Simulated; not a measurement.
# NaCrO2: parallel and opposed starts, part 2 of 2

Aim: find out whether NaCrO2 carries moments, and which collinear order costs least.

Plane-wave spin-polarised DFT; first run at PBE with U = 3.5 eV on Cr d; each input names its own settings.

So far, largest site moment (μB): step 2 (order 1, typed as ferro +) 2.50; step 3 (start 2: antiferro q=(1/2,1/2,1/2) +−) 2.50; step 4 (start 3: antiferro q=(0,0,1/2) +−) 2.46; step 5 (run 4 (antiferro q=(0,1/2,1/2) +−)) 2.46.

In doubt: couplings from runs with rigid moments are approximate, which bears on exchange couplings and what follows from them.

## Step 6: Start 5: ferro +

An open shell under U can end in several orbital states, so this order is run again from the occupation matrices of the lowest run so far.

input.yaml reads:

```yaml
crystal:
  lattice:
    - [1.48625, 0.858087, 5.3218]
    - [-1.48625, 0.858087, 5.3218]
    - [0.0, -1.716174, 5.3218]
  atoms:
    - { symbol: Na, position: [0.5, 0.5, 0.5] }
    - { symbol: Cr, position: [0.0, 0.0, 0.0], spin: 3.0 }
    - { symbol: O, position: [0.26719628, 0.26719628, 0.26719628] }
    - { symbol: O, position: [0.73280372, 0.73280372, 0.73280372] }
magnetization:
  spin_polarized: true
kpoints:
  mp_grid: { grid: [10, 10, 10] }
hamiltonian:
  xc: pbe
  hubbard:
    occupation_matrices:
      a1_more:
        matrix:
          - [0.9903, 0.0, 0.0025, -0.0025, 0.0]
          - [0.0, 0.5852, 0.0, 0.0, 0.3198]
          - [0.0025, 0.0, 0.5863, 0.3112, 0.0]
          - [-0.0025, 0.0, 0.3112, 0.7501, 0.0]
          - [0.0, 0.3198, 0.0, 0.0, 0.7347]
      a1_less:
        matrix:
          - [0.0855, 0.0, -0.0001, -0.002, 0.0]
          - [0.0, 0.1896, 0.0, 0.0, -0.0787]
          - [-0.0001, 0.0, 0.1823, -0.0759, 0.0]
          - [-0.002, 0.0, -0.0759, 0.1464, 0.0]
          - [0.0, -0.0787, 0.0, 0.0, 0.1466]
    sites:
      - { site: 1, l: d, u_eff: 3.5, starting_ns: [{ spin: up, occupation_matrix: a1_more }, { spin: down, occupation_matrix: a1_less }] }
    projectors: ortho-atomic
  pseudopotentials: { kind: paw, paw: { folder: soft_1 } }
scf:
  occupations: { method: fermi_dirac, width: 0.05 }
  lower_state_search: "off"
checkpoint:
  write: ground.run
  compress: false
  write_wavefunctions: false
  write_every: 100000
```

Run with:

```console
dft run input.yaml --threads 4 --pin off --max-ram 8192MiB --backend cpu --events-out ev --progress --plain --runs-dir out
```

Wall time 6.6 s (4 threads of Intel Xeon 6975P-C (Granite Rapids), shared host); peak memory 0.73 GiB; 25 s of CPU time.

The run ends ferromagnetic, with moments up to 2.50 μB.

It ends on the same state as the earlier run of this order.

## Step 7: Order 6, typed as antiferro q=(1/2,1/2,1/2) +−

The same order again, its shells started from the orbital state of the lowest run.

input.yaml reads:

```yaml
crystal:
  lattice:
    - [2.9725, 1.716174, 10.6436]
    - [0.0, 1.716174, 10.6436]
    - [1.48625, -0.858087, 10.6436]
  atoms:
    - { symbol: Na, position: [0.75, 0.5, 0.5] }
    - { symbol: Na, position: [0.25, 0.5, 0.5] }
    - { symbol: Cr, position: [0.0, 0.0, 0.0], spin: 3.0 }
    - { symbol: Cr, position: [0.5, 0.0, 0.0], spin: -3.0 }
    - { symbol: O, position: [0.86640186, 0.26719628, 0.26719628] }
    - { symbol: O, position: [0.36640186, 0.26719628, 0.26719628] }
    - { symbol: O, position: [0.63359814, 0.73280372, 0.73280372] }
    - { symbol: O, position: [0.13359814, 0.73280372, 0.73280372] }
magnetization:
  spin_polarized: true
kpoints:
  mp_grid: { grid: [5, 10, 10] }
hamiltonian:
  xc: pbe
  hubbard:
    occupation_matrices:
      a1_more:
        matrix:
          - [0.9903, 0.0, 0.0025, -0.0025, 0.0]
          - [0.0, 0.5852, 0.0, 0.0, 0.3198]
          - [0.0025, 0.0, 0.5863, 0.3112, 0.0]
          - [-0.0025, 0.0, 0.3112, 0.7501, 0.0]
          - [0.0, 0.3198, 0.0, 0.0, 0.7347]
      a1_less:
        matrix:
          - [0.0855, 0.0, -0.0001, -0.002, 0.0]
          - [0.0, 0.1896, 0.0, 0.0, -0.0787]
          - [-0.0001, 0.0, 0.1823, -0.0759, 0.0]
          - [-0.002, 0.0, -0.0759, 0.1464, 0.0]
          - [0.0, -0.0787, 0.0, 0.0, 0.1466]
    sites:
      - { site: 2, l: d, u_eff: 3.5, starting_ns: [{ spin: up, occupation_matrix: a1_more }, { spin: down, occupation_matrix: a1_less }] }
      - { site: 3, l: d, u_eff: 3.5, starting_ns: [{ spin: up, occupation_matrix: a1_less }, { spin: down, occupation_matrix: a1_more }] }
    projectors: ortho-atomic
  pseudopotentials: { kind: paw, paw: { folder: soft_1 } }
scf:
  occupations: { method: fermi_dirac, width: 0.05 }
  lower_state_search: "off"
checkpoint:
  write: ground.run
  compress: false
  write_wavefunctions: false
  write_every: 100000
```

Wall time 11 s (4 threads); peak memory 1.1 GiB; 42 s of CPU time.

The run ends antiferromagnetic, with moments up to 2.50 μB.

It ends on the same state as the earlier run of this order.

## Step 8: Ranking

Lowest of the starts tried; no proof of the ground state. Ranking, by row:

```csv
typed order,final state,order kept,energy over the lowest (meV an atom),energy (meV a magnetic atom),largest moment (μB),net moment (μB a cell),atoms
"antiferro q=(0,0,1/2) +-",antiferromagnetic,yes,0,0,2.459,0,8
"antiferro q=(0,1/2,1/2) +-",antiferromagnetic,yes,0.051,0.203,2.459,0,8
ferro +,ferromagnetic,yes,3.299,13.2,2.498,3,4
"antiferro q=(1/2,1/2,1/2) +-",antiferromagnetic,yes,3.32,13.28,2.497,0,8
```

## Step 9: Against a Heisenberg model

Couplings from a run on the lowest state (rigid moments), the nearest shells, then any above a tenth of the largest J:

```csv
pair,distance (Å),mean J (meV),range within the shell (meV)
Cr–Cr,2.97,-0.954,0.40
Cr–Cr,5.15,0.0495,0.011
Cr–Cr,5.59,0.00515,0
Cr–Cr,5.95,-0.244,0.015
Cr–Cr,6.33,-0.0161,0
Cr–Cr,7.00,0.00801,0
Cr–Cr,7.86,0.00285,0
Cr–Cr,8.16,2.3e-4,0
```

With E = −Σ J e·e over ordered pairs, summed pair by pair out to 11.72 Å, the orders cost (meV a magnetic atom):

```csv
typed order,self-consistent,from the couplings
"antiferro q=(0,0,1/2) +-",0.0,0.0
"antiferro q=(0,1/2,1/2) +-",0.2,1.9
ferro +,13.2,8.4
"antiferro q=(1/2,1/2,1/2) +-",13.3,8.4
```

## Step 10: Outcome

| Quantity | Value |
| --- | --- |
| lowest state found | antiferromagnetic (typed antiferro q=(0,0,1/2) +−) |
| largest site moment in that state | 2.46 μB |
| net moment a cell in that state | 0 μB |
| next state | antiferromagnetic, 0.203 meV a magnetic atom higher |

What this shows: Of the runs that finished, the antiferromagnetic state from the start «antiferro q=(0,0,1/2) +−» lies lowest, with moments up to 2.46 μB, 0.20 meV a magnetic atom below the next, another antiferromagnetic state. The two lowest states lie so close that the mesh, the functional or spin–orbit coupling could swap them. The moments on Cr change by no more than 2 % between the orders, so they keep their size. A coupling run on the lowest state with moments reads a negative rotation (-4.8 meV a cell at q = (0.14, -0.14, 0.00) of its cell, a point of a coarse mesh), so another order, collinear or not, may lie lower; for orders in the ranking the self-consistent energies outweigh this reading. The couplings rank the orders as the self-consistent runs do; the largest miss is 4.85 meV, on an order at 13.3 meV.

To bear in mind: Only 4 distinct end states were reached, which is no proof of the ground state: further patterns and wavevectors are not in the ranking. The cell is a database entry; whether it is the phase that this substance takes at low temperature was not checked, so the results belong to this structure alone. The program's own search for lower states was off in the run that this rests on.

[Logs and program files are shortened in this print: banners, set-up blocks, solver, clock and traceback lines can be left out without a mark of their own.]

[Logs are printed without paths, hosts, clocks, repeated set-up lines and the standing remarks that a program may print on its own settings, such as how far it seeks lower states.]

[Hosts, paths, dates, database ids (printed as entryN), source tags and the programs' standing remarks are cut or masked in the printed files.]

[Where a cell is said to come from a database of computed structures, the database is the Materials Project.]
